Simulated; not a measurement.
# Ge_Ca in CaO (Fm-3m), charge +1

Wanted: the geometry of Ge_Ca at charge +1 in CaO (Fm-3m), and the states that it brings. We take a cell of 54 host atoms with 1 Ca taken out and 1 Ge put in.

Calculated with an electronic-structure code; plane-wave PAW DFT, r2SCAN; relaxation and single points of a defect supercell at fixed charge in a uniform background.

### Step 1. The structure

The cell holds 54 atoms: 26 Ca, 27 O and 1 Ge. Cell: a = 10.173 Å, b = 10.173 Å, c = 10.173 Å, α = 60.0°, β = 60.0°, γ = 60.0°. It derives from CaO (space group Fm-3m). Nearest the centre at fractional (0.667, 0.667, 0.333): Ge51 at 0.00 Å, O28 at 2.40 Å, O44 at 2.40 Å, O32 at 2.40 Å, O34 at 2.40 Å, O46 at 2.40 Å, O50 at 2.40 Å, Ca21 at 3.39 Å. The cell carries charge +1.

As a file:

```xyz
54
Lattice="0.0000 7.1931 7.1931 7.1931 0.0000 7.1931 7.1931 7.1931 0.0000" Properties=species:S:1:pos:R:3 pbc="T T T"
Ca    0.0000    0.0000    0.0000
O     2.3977    2.3977    2.3977
Ca    2.3977    2.3977    0.0000
O     4.7954    4.7954    2.3977
Ca    4.7954    4.7954    0.0000
O     7.1931    7.1931    2.3977
Ca    2.3977    0.0000    2.3977
O     4.7954    2.3977    4.7954
Ca    4.7954    2.3977    2.3977
O     7.1931    4.7954    4.7954
Ca    7.1931    4.7954    2.3977
O     9.5908    7.1931    4.7954
Ca    4.7954    0.0000    4.7954
O     7.1931    2.3977    7.1931
Ca    7.1931    2.3977    4.7954
O     9.5908    4.7954    7.1931
Ca    9.5908    4.7954    4.7954
O    11.9885    7.1931    7.1931
Ca    0.0000    2.3977    2.3977
O     2.3977    4.7954    4.7954
Ca    2.3977    4.7954    2.3977
O     4.7954    7.1931    4.7954
Ca    4.7954    7.1931    2.3977
O     7.1931    9.5908    4.7954
Ca    2.3977    2.3977    4.7954
O     4.7954    4.7954    7.1931
Ca    4.7954    4.7954    4.7954
O     7.1931    7.1931    7.1931
Ca    7.1931    7.1931    4.7954
O     9.5908    9.5908    7.1931
Ca    4.7954    2.3977    7.1931
O     7.1931    4.7954    9.5908
Ca    7.1931    4.7954    7.1931
O     9.5908    7.1931    9.5908
Ca    9.5908    7.1931    7.1931
O    11.9885    9.5908    9.5908
Ca    0.0000    4.7954    4.7954
O     2.3977    7.1931    7.1931
Ca    2.3977    7.1931    4.7954
O     4.7954    9.5908    7.1931
Ca    4.7954    9.5908    4.7954
O     7.1931   11.9885    7.1931
Ca    2.3977    4.7954    7.1931
O     4.7954    7.1931    9.5908
Ca    4.7954    7.1931    7.1931
O     7.1931    9.5908    9.5908
Ca    7.1931    9.5908    7.1931
O     9.5908   11.9885    9.5908
Ca    4.7954    4.7954    9.5908
O     7.1931    7.1931   11.9885
Ge    7.1931    7.1931    9.5908
O     9.5908    9.5908   11.9885
Ca    9.5908    9.5908    9.5908
O    11.9885   11.9885   11.9885
```

Screening for the image-charge correction: ε∞ = 3.85, ε0 = 16.67, computed on the host (DFPT, PBEsol, on the r2SCAN cell), and a cell off the functional's own equilibrium shifts the ionic part.

The cell's shortest repeat is 10.2 Å.

The run is spin-polarised, with the moment locked to 1 μB.

### Step 2. Geometry, r2SCAN

Random displacements of about 0.05 Å break the site symmetry at the start, so that the relaxation can reach a distorted minimum if there is one. Forces are taken at one point at (¼, ¼, ¼). The cell holds 1 electron fewer than the neutral one, with a uniform background that keeps it neutral on the whole. The electron count is odd, so at least one spin is unpaired; this run locks the moment at 1 μB.

Contents of qp1_M1.relax/input.yaml:

```yaml
crystal:
  lattice:
    - [0.0, 2.39769239, 2.39769239]
    - [2.39769239, 0.0, 2.39769239]
    - [2.39769239, 2.39769239, 0.0]
  atoms:
    - { symbol: Ca, position: [0.0, 0.0, 0.0] }
    - { symbol: O, position: [0.5, 0.5, 0.5] }
  supercell: [3, 3, 3]
  defects: [{ substitution: { at: 50, symbol: Ge } }]
total_charge: 1
basis:
  ecutwfc: 500
  xc_grid: 2
hamiltonian:
  xc: r2scan
  pseudopotentials: { kind: paw, paw: { folder: soft_1 } }
kpoints:
  mp_grid: { grid: [1, 1, 1], shift: [0.25, 0.25, 0.25] }
magnetization:
  spin_polarized: true
  initial_magnetization: 1
  spin_locking: { lock_magnetization: hard }
scf:
  occupations: { method: fixed }
  max_iter: 80
output:
  forces: true
  charged_corrections: { epsilon: 3.85, static_epsilon: 16.67 }
relax:
  f_tol: 0.02
  max_steps: 80
  random_displacement: { amplitude: 0.05, seed: 3189 }
checkpoint:
  write: "../qp1_M1.relax.run"
  compress: false
  write_wavefunctions: true
  write_every: 100000
```

Launch:

```sh
$ dft run input.yaml --threads 4 --pin off --max-ram 15073MiB --backend cpu --events-out ev --progress --plain --runs-dir out
```

Numbers of over 12 decimals in the logs are rounded to 6 here.

Log:

```text
[... repeated set-up lines and file paths are left out, and long positions are rounded to six places ...]
Warning: This run holds its total moment fixed (magnetization.spin_locking.lock_magnetization: hard) and mixes its density by anderson or broyden (scf.mixing.algorithm, typed or taken by auto). [...]
Engine: dft, aarch64-unknown-linux-gnu
Pseudopotentials: kind: paw
Pseudopotential: Ca, paw, valence charge 10, recommended cutoff 500 eV (meta_gga), soft_1/Ca.paw
Pseudopotential: O, paw, valence charge 6, recommended cutoff 500 eV (meta_gga), soft_1/O.paw
Pseudopotential: Ge, paw, valence charge 14, recommended cutoff 500 eV (meta_gga), soft_1/Ge.paw
Functional definition: r2SCAN
  parameter k0 = 0.174
  parameter k1 = 0.065
  parameter a1 = 4.9479
  exchange = r2scan_x(k0 = k0, k1 = k1, a1 = a1)
  correlation = r2scan_c
Crystal: 54 atoms, lattice volume = 744.345 Å³
Basis set: ecut = 500 eV, 18883 PW (Γ), exchange–correlation on 150×150×150 points (8 copies of the dense FFT grid, shifted against one another)
Bands: 272, of which v1, the nominal top of the filled ones, is band 218 counted from 1 (217 counted from 0)
Symmetry: 1 space group operations
k-points: 1
Non-local potential: Ca, projectors of the file, l = 0: 3, l = 1: 2, l = 2: 2
Non-local potential: O, projectors of the file, l = 0: 2, l = 1: 2, l = 2: 1
Non-local potential: Ge, projectors of the file, l = 0: 2, l = 1: 2, l = 2: 3, l = 3: 1
PAW form: soft (Blöchl's): semilocal exchange-correlation on the pseudo side does not see the compensation charge
PAW frozen core: Ca, regenerated for the run's functional (the file was generated under x = pbe(κ = 0.804, μ = 0.219515), c = pbe(β = 0.066725))
PAW frozen core: O, regenerated for the run's functional (the file was generated under x = pbe(κ = 0.804, μ = 0.219515), c = pbe(β = 0.066725))
PAW frozen core: Ge, regenerated for the run's functional (the file was generated under x = pbe(κ = 0.804, μ = 0.219515), c = pbe(β = 0.066725))
PAW one-centre angular grid: Ca, 302 points (default); XC on 160 Gauss nodes
PAW one-centre angular grid: O, 302 points (default); XC on 160 Gauss nodes
PAW one-centre angular grid: Ge, 590 points (default); XC on 160 Gauss nodes
Initial density: superposition of atomic densities (chi_scale 0.1, normalization cell, long waves kept (reshape's long-wave potential 0.27 eV rms))
Starting moments: Σ|m| = 1 μB on 54 of 54 sites
Initial wavefunctions: pseudopotential atomic-orbital guess
Functional: x = r2scan, c = r2scan; τ floored in thin density (d = 2e-4 eV/Å³)
SCF iter   1: F=—  HF=-67136.022062 eV  |F-HF|=—  |Δ(HF+E_count)|=         —  Δρ=4.54e-2 (↑4.30e-2 ↓4.54e-2)  dr2=7.44e1  dr2_τ=3.48e-1  dr2_m=8.89e-2  M=1.000 μB ∫|m|=1.106 μB  β_m=1.20  ethr=3.10e-3  ⟨swp⟩=5.0  Hψ=1669  notcnv=0  defer=108
preconditioner: auto → Resta (q_TF=auto, 2.495 Å⁻¹)  ε∞=3.1  [insulator: Δε(μ)=0.096 eV  Ē_g=18.325 eV  n_scr=180 (ndim 8)  ℏωp=26.6 eV  f_vac=0.000  ε∞_Penn≈3.1]
spin=Collinear: Resta preconditioning applied to the charge; magnetization (m = ρ↑ − ρ↓) channel mixes plain (no charge-response kernel on spin).
SCF iter   2: F=—  HF=-67126.190358 eV  |F-HF|=—  |Δ(HF+E_count)|=    9.83e0  Δρ=2.05e-2 (↑2.04e-2 ↓2.05e-2)  dr2=1.96e1  dr2_τ=2.14e-1  dr2_m=8.72e-3  M=1.000 μB ∫|m|=1.223 μB  β_m=1.20  ethr=3.10e-3  ⟨swp⟩=8.5  Hψ=2462  notcnv=0  defer=104  κ⁻¹=1.0e0(r=1)
SCF iter   3: F=—  HF=-67123.607887 eV  |F-HF|=—  |Δ(HF+E_count)|=    2.58e0  Δρ=1.22e-2 (↑1.22e-2 ↓1.20e-2)  dr2=6.44e0  dr2_τ=5.57e-2  dr2_m=3.80e-3  M=1.000 μB ∫|m|=1.239 μB  β_m=1.20  ethr=3.10e-3  ⟨swp⟩=3.5  Hψ=763  notcnv=0  defer=102  κ⁻¹=6.8e-2(r=2)
SCF iter   4: F=—  HF=-67123.990394 eV  |F-HF|=—  |Δ(HF+E_count)|=   3.83e-1  Δρ=5.25e-3 (↑5.23e-3 ↓5.25e-3)  dr2=7.03e-1  dr2_τ=1.04e-2  dr2_m=3.62e-4  M=1.000 μB ∫|m|=1.232 μB  β_m=1.20  ethr=1.48e-3  ⟨swp⟩=7.5  Hψ=1076  notcnv=0  defer=102  κ⁻¹=8.3e-3(r=3)
SCF iter   5: F=—  HF=-67124.122771 eV  |F-HF|=—  |Δ(HF+E_count)|=   1.32e-1  Δρ=3.38e-3 (↑3.38e-3 ↓3.32e-3)  dr2=2.51e-1  dr2_τ=4.67e-3  dr2_m=1.36e-4  M=1.000 μB ∫|m|=1.233 μB  β_m=1.20  ethr=1.62e-4  ⟨swp⟩=6.0  Hψ=1088  notcnv=0  defer=105  κ⁻¹=1.9e-3(r=4)
SCF iter   6: F=—  HF=-67124.183300 eV  |F-HF|=—  |Δ(HF+E_count)|=   6.05e-2  Δρ=1.09e-3 (↑1.09e-3 ↓1.03e-3)  dr2=2.23e-2  dr2_τ=5.32e-4  dr2_m=9.57e-5  M=1.000 μB ∫|m|=1.247 μB  β_m=1.20  ethr=5.78e-5  ⟨swp⟩=5.0  Hψ=923  notcnv=0  defer=105  κ⁻¹=3.3e-4(r=5)
SCF iter   7: F=—  HF=-67124.190474 eV  |F-HF|=—  |Δ(HF+E_count)|=   7.17e-3  Δρ=3.84e-4 (↑3.84e-4 ↓3.70e-4)  dr2=2.07e-3  dr2_τ=7.32e-5  dr2_m=2.04e-5  M=1.000 μB ∫|m|=1.247 μB  β_m=1.20  ethr=5.12e-6  ⟨swp⟩=4.0  Hψ=849  notcnv=0  defer=105  κ⁻¹=3.4e-5(r=6)
SCF iter   8: F=—  HF=-67124.193170 eV  |F-HF|=—  |Δ(HF+E_count)|=   2.70e-3  Δρ=2.27e-4 (↑2.22e-4 ↓2.27e-4)  dr2=6.52e-4  dr2_τ=2.78e-5  dr2_m=4.36e-6  M=1.000 μB ∫|m|=1.245 μB  β_m=1.20  ethr=4.76e-7  ⟨swp⟩=2.0  Hψ=950  notcnv=0  defer=105  κ⁻¹=1.0e-5(r=7)
SCF iter   9: F=—  HF=-67124.193793 eV  |F-HF|=—  |Δ(HF+E_count)|=   6.23e-4  Δρ=8.24e-5 (↑8.18e-5 ↓8.24e-5)  dr2=7.96e-5  dr2_τ=3.55e-6  dr2_m=6.31e-7  M=1.000 μB ∫|m|=1.244 μB  β_m=1.20  ethr=1.50e-7  ⟨swp⟩=2.0  Hψ=883  notcnv=0  defer=105  κ⁻¹=1.4e-6(r=8)
SCF iter  10: F=—  HF=-67124.193850 eV  |F-HF|=—  |Δ(HF+E_count)|=   5.79e-5  Δρ=3.86e-5 (↑3.85e-5 ↓3.86e-5)  dr2=1.89e-5  dr2_τ=6.19e-7  dr2_m=1.04e-7  M=1.000 μB ∫|m|=1.244 μB  β_m=1.20  ethr=1.83e-8  ⟨swp⟩=2.0  Hψ=782  notcnv=0  defer=105  κ⁻¹=1.3e-6(r=8)
SCF iter  11: F=-67124.193861 eV  HF=-67124.193861 eV  |F-HF|=2.79e-7  |Δ(HF+E_count)|=   1.03e-5  Δρ=1.41e-5 (↑1.31e-5 ↓1.41e-5)  dr2=2.43e-6  dr2_τ=5.08e-8  dr2_m=3.69e-8  M=1.000 μB ∫|m|=1.244 μB  ethr=2.30e-9  ⟨swp⟩=3.0  Hψ=1370  notcnv=0
SCF 1 converged in 11 iterations: F = -67124.193861 eV  dr2 = 2.43e-6
  greatest PAW one-centre occupation: 0.999 electrons in one spin orbital (limit 2), on the Ge atom at site 50 (counted from 0), in its partial waves of l = 2
relax step   1: F+E_penalty+E_count = -67124.19386096 eV  Δ(F+E_penalty+E_count) = +0.000e0 eV  max|allowed force component| = 1.314e0 eV/Å  Δτ_max = 0.0000 Å  (11 SCF iters, dr2 threshold 1.00e-5 eV, accepted)
[... the SCF cycles and remarks between the steps are left out from here to the last step ...]
relax step   2: F+E_penalty+E_count = -67124.36671910 eV  Δ(F+E_penalty+E_count) = -1.729e-1 eV  max|allowed force component| = 1.190e0 eV/Å  Δτ_max = 0.1721 Å  (8 SCF iters, dr2 threshold 1.00e-4 eV, accepted)
relax step   3: F+E_penalty+E_count = -67125.37480687 eV  Δ(F+E_penalty+E_count) = -1.008e0 eV  max|allowed force component| = 4.401e-1 eV/Å  Δτ_max = 0.1387 Å  (8 SCF iters, dr2 threshold 8.85e-5 eV, accepted)
relax step   4: F+E_penalty+E_count = -67125.48490224 eV  Δ(F+E_penalty+E_count) = -1.101e-1 eV  max|allowed force component| = 3.441e-1 eV/Å  Δτ_max = 0.0927 Å  (8 SCF iters, dr2 threshold 2.65e-5 eV, accepted)
relax step   5: F+E_penalty+E_count = -67125.67758753 eV  Δ(F+E_penalty+E_count) = -1.927e-1 eV  max|allowed force component| = 3.732e-1 eV/Å  Δτ_max = 0.1527 Å  (8 SCF iters, dr2 threshold 1.62e-5 eV, accepted)
relax step   6: F+E_penalty+E_count = -67125.69657608 eV  Δ(F+E_penalty+E_count) = -1.899e-2 eV  max|allowed force component| = 1.121e-1 eV/Å  Δτ_max = 0.0701 Å  (6 SCF iters, dr2 threshold 8.52e-5 eV, accepted)
relax step   7: F+E_penalty+E_count = -67125.69831207 eV  Δ(F+E_penalty+E_count) = -1.736e-3 eV  max|allowed force component| = 2.184e-3 eV/Å  Δτ_max = 0.0143 Å  (7 SCF iters, dr2 threshold 1.13e-6 eV, accepted)
iter 1 solved again at ethr=4.14e-11 eV; its pass at ethr=3.10e-3 eV (dr2=1.80e-7 eV) is discarded
SCF iter   1: F=—  HF=-67125.698312 eV  |F-HF|=—  |Δ(HF+E_count)|=         —  Δρ=3.67e-6 (↑3.67e-6 ↓3.56e-6)  dr2=1.80e-7  dr2_τ=2.31e-9  dr2_m=1.18e-9  M=1.000 μB ∫|m|=1.210 μB  β_m=1.20  ethr=4.14e-11  ⟨swp⟩=1.0  Hψ=1328  notcnv=0  defer=96
SCF iter   2: F=-67125.698312 eV  HF=-67125.698312 eV  |F-HF|=1.47e-8  |Δ(HF+E_count)|=   2.44e-9  Δρ=2.50e-6 (↑2.44e-6 ↓2.50e-6)  dr2=8.88e-8  dr2_τ=1.26e-9  dr2_m=4.02e-11  M=1.000 μB ∫|m|=1.210 μB  ethr=2.30e-11  ⟨swp⟩=1.5  Hψ=1331  notcnv=0
SCF 8 converged in 2 iterations: F = -67125.698312 eV  dr2 = 8.88e-8
relax step   8: F+E_penalty+E_count = -67125.69831210 eV  Δ(F+E_penalty+E_count) = -2.579e-8 eV  max|allowed force component| = 2.167e-3 eV/Å  Δτ_max = 0.0000 Å  (2 SCF iters, accepted)
NSCF: frozen V_eff on 1 k-points
the band table was solved once a step of the walk had ended and its energy, with any forces and stress, was formed, with the checks that follow a solve (2489 applications of the Hamiltonian). They found nothing against the state; [...]
iter 1 solved again at ethr=2.04e-11 eV; its pass at ethr=3.10e-3 eV (dr2=8.88e-8 eV) is discarded
SCF iter   1: F=—  HF=-67125.698312 eV  |F-HF|=—  |Δ(HF+E_count)|=         —  Δρ=2.50e-6 (↑2.44e-6 ↓2.50e-6)  dr2=8.87e-8  dr2_τ=1.26e-9  dr2_m=3.89e-11  M=1.000 μB ∫|m|=1.210 μB  β_m=1.20  ethr=2.04e-11  ⟨swp⟩=1.0  Hψ=1510  notcnv=0
SCF iter   2: F=-67125.698312 eV  HF=-67125.698312 eV  |F-HF|=1.57e-8  |Δ(HF+E_count)|=   8.76e-9  Δρ=1.74e-6 (↑1.74e-6 ↓1.74e-6)  dr2=4.73e-8  dr2_τ=6.89e-10  dr2_m=1.63e-12  M=1.000 μB ∫|m|=1.210 μB  ethr=2.04e-11  ⟨swp⟩=3.0  Hψ=1184  notcnv=0
SCF 9 converged in 2 iterations: F = -67125.698312 eV  dr2 = 4.73e-8
NSCF: frozen V_eff on 1 k-points
the band table was solved once a step of the walk had ended and its energy, with any forces and stress, was formed, with the checks that follow a solve (1743 applications of the Hamiltonian). They found nothing against the state; [...]
SCF converged after 2 iterations
Stability not checked: this state was not tested for a lower state beside it, because the mixer in use, unlike msr1, does not test its closes by its own steps (another_mixer; see scf.mixing.algorithm and scf.lower_state_search)
Magnetization: 1.0000 μB (218.0000 up, 217.0000 down)
Absolute magnetization: 1.1664 μB (∫|ρ↑−ρ↓|, with the PAW one-centre terms)
Spin contamination: 0.0040 ħ² per cell (⟨S²⟩ above its minimum at these occupations)
Per-site moments (μB) at R_I (Å): [(0.00169209, 0.961325), (-0.000128392, 0.976691), (-2.5677426598700916e-5, 0.986795), [... 51 left out ...]
Free energy (F): -67125.698312 eV
Harris-Foulkes:  -67125.698312 eV  (|F-HF|=1.57e-8)
Internal energy: -67125.698312 eV  (E = F + TS)
E sigma→0 (E₀):  -67125.698312 eV
Fermi energy:    8.826434 (↑ 8.826434, ↓ 7.353827) eV
--- Per-component energies (eV) ---
  E_band       = -3097.997015
  E_kinetic    = 11341.994284
  E_local      = -25780.424589  (includes V_loc(G=0)·N_el)
  E_nonlocal   = 3943.842720
  E_hartree    = 8913.062635
  E_xc         = -5331.723550
  E_vxc        = -7568.517196  (∫ρ·V_xc dr)
  E_paw        = -29121.881533  (= ΣΔE_a)
  E_vpaw       = -3326.220394  (= ΣTr[D̂ρ^β])
  E_aug_tail   = 0.007252  (compensation charges beyond the density's cutoff)
  E_vtau       = 465.196199  (kinetic-family band-sum trace: ∫τ·v_τ [+ j·A + Jᵃ·Aᵃ] dr)
  E_ewald      = -31082.890056
  E_core_change = -7.685475  (= ΣΔE_core)
  E_smearing   = -0.000000  (= −TS)
  E_closure    = -0.000000  (closes the sum)
  E_deformation_potential = 19.165943  (in the stress; not in F)
  Σ components = -67125.698312   (vs F -67125.698312, Δ=0.00e0)
--- Forces (eV/Å), atoms counted from 1 ---
  atom   1  Ca    -0.00025263    -0.00019875    -0.00035663
  atom   2  O     -0.00016175    -0.00015851    -0.00004918
  [... 25 atoms left out ...]
  atom  28  O     -0.00007365    -0.00007048    -0.00022413
  [... 3 atoms left out ...]
  atom  32  O     -0.00007890     0.00084164    -0.00063957
  atom  33  Ca     0.00031424     0.00032382    -0.00000879
  atom  34  O      0.00236031     0.00058118    -0.00000446
  atom  35  Ca     0.00016886     0.00062216     0.00162175
  [... 8 atoms left out ...]
  atom  44  O      0.00095605     0.00001945    -0.00064009
  atom  45  Ca    -0.00024451     0.00062486    -0.00045154
  atom  46  O      0.00061960     0.00220643    -0.00003369
  [... 3 atoms left out ...]
  atom  50  O      0.00051712     0.00067437     0.00189591
  atom  51  Ge     0.00005374     0.00082586     0.00105894
  [... 3 atoms left out ...]
  max |Σ_I F_I| component: 1.87e-2 eV/Å
--- Charged-cell corrections in eV (Makov–Payne, q = +1.000 e, ε = 16.670) ---
  F (periodic)     = -67125.698312  (uncorrected; the corrections below are reported, never added to it)
  E_corr1          = +0.137647  (monopole, q²α_M/2εL)
  F Makov-Payne    = -67125.560665  (F + E_corr1; no measured alignment; for a localised charge, not one spread in a band: unchecked)
  no potential alignment in this run, which stands beside a crystal: run the host's input off dft write-host-input, and read the two finished runs by dft place-levels (neither reads a slab, a wire or a sheet, whose cell leaves a vacuum)
--- Band table (eV) ---
  k-point 0 ↑: bands = ["-31.8040", "-31.7712", "-31.7712", "-31.5907", [... 264 left out ...] "15.8294", "15.8296", "15.8906", "15.9073"]
  k-point 0 ↓: bands = ["-31.8013", "-31.7685", "-31.7685", "-31.5902", [... 264 left out ...] "15.8390", "15.8392", "15.8935", "15.9131"]
--- Relaxed structure (8 steps of the walk, 8 accepted, 0 SCFs on fresh bases) ---
  F+E_penalty+E_count = -67125.69831210 eV   max|allowed force component| = 2.167e-3 eV/Å
  atoms:
    - { symbol: Ca, position: [0.001997, 0.001612, -0.002589] }
    - { symbol: O, position: [0.166794, 0.166417, 0.166368] }
    [... 25 atoms left out ...]
    - { symbol: O, position: [0.491589, 0.491216, 0.510974] }
    [... 3 atoms left out ...]
    - { symbol: O, position: [0.491568, 0.843231, 0.158957] }
    - { symbol: Ca, position: [0.340286, 0.666530, 0.334296] }
    - { symbol: O, position: [0.526920, 0.811935, 0.479702] }
    - { symbol: Ca, position: [0.333781, 0.660764, 0.667729] }
    [... 8 atoms left out ...]
    - { symbol: O, position: [0.843612, 0.491190, 0.158947] }
    - { symbol: Ca, position: [0.666910, 0.339924, 0.334301] }
    - { symbol: O, position: [0.812296, 0.526558, 0.479693] }
    [... 3 atoms left out ...]
    - { symbol: O, position: [0.812309, 0.811944, 0.194314] }
    - { symbol: Ge, position: [0.680859, 0.680512, 0.348265] }
    [... 3 atoms left out ...]
```

Elapsed: 3.9 min, on 4 threads of Arm Neoverse V2, shared host; peak memory 3.2 GiB.

Relaxation path:

```tsv
step	energy less that of the first step (eV)	largest force component (eV/Å)
1	0.0000	1.3135
2	-0.1729	1.1897
3	-1.1809	0.4401
4	-1.2910	0.3441
5	-1.4837	0.3732
6	-1.5027	0.1121
7	-1.5045	0.0022
8	-1.5045	0.0022
```

The atoms that moved most (Å, from the sites as typed, ahead of the random displacement, the mean shift of all atoms taken out):

```tsv
atom	dx	dy	dz	length
Ge51	0.207	0.207	0.207	0.359
O46	0.045	-0.300	0.045	0.307
O34	-0.300	0.045	0.045	0.307
O50	0.045	0.045	-0.300	0.306
O44	-0.119	0.016	0.016	0.121
O32	0.016	-0.119	0.016	0.121
O28	0.016	0.016	-0.118	0.120
Ca39	0.062	0.010	0.062	0.088
```

The largest force component ends at 0.0022 eV/Å, within the tolerance of 0.02 eV/Å. The energy fell by 1.50 eV, counted from the randomly displaced start.

Neighbours of Ge51 at the end:

```tsv
atom	distance (Å)
O34	1.905
O46	1.905
O50	1.905
O28	2.736
O32	2.737
O44	2.737
Ca39	3.191
Ca53	3.191
Ca15	3.191
```

Among the atoms that came to bonding distance: O34–Ge51 1.90 Å (from 2.40); O46–Ge51 1.90 Å (from 2.40); O50–Ge51 1.90 Å (from 2.40).

(Part 1 of 2 ends here.)

[Logs are printed without paths, hosts, clocks, repeated set-up lines and the standing remarks that a program may print on its own settings, such as how far it seeks lower states.]

[Hosts, paths, dates, database ids (printed as entryN), source tags and the programs' standing remarks are cut or masked in the printed files.]

[A defect's name tells the site on which it was built; relaxed atoms can leave that site.]

[For some hosts the program warned that the k-mesh of the response run may be too coarse for force constants and the static dielectric constant; such warnings are not shown here.]
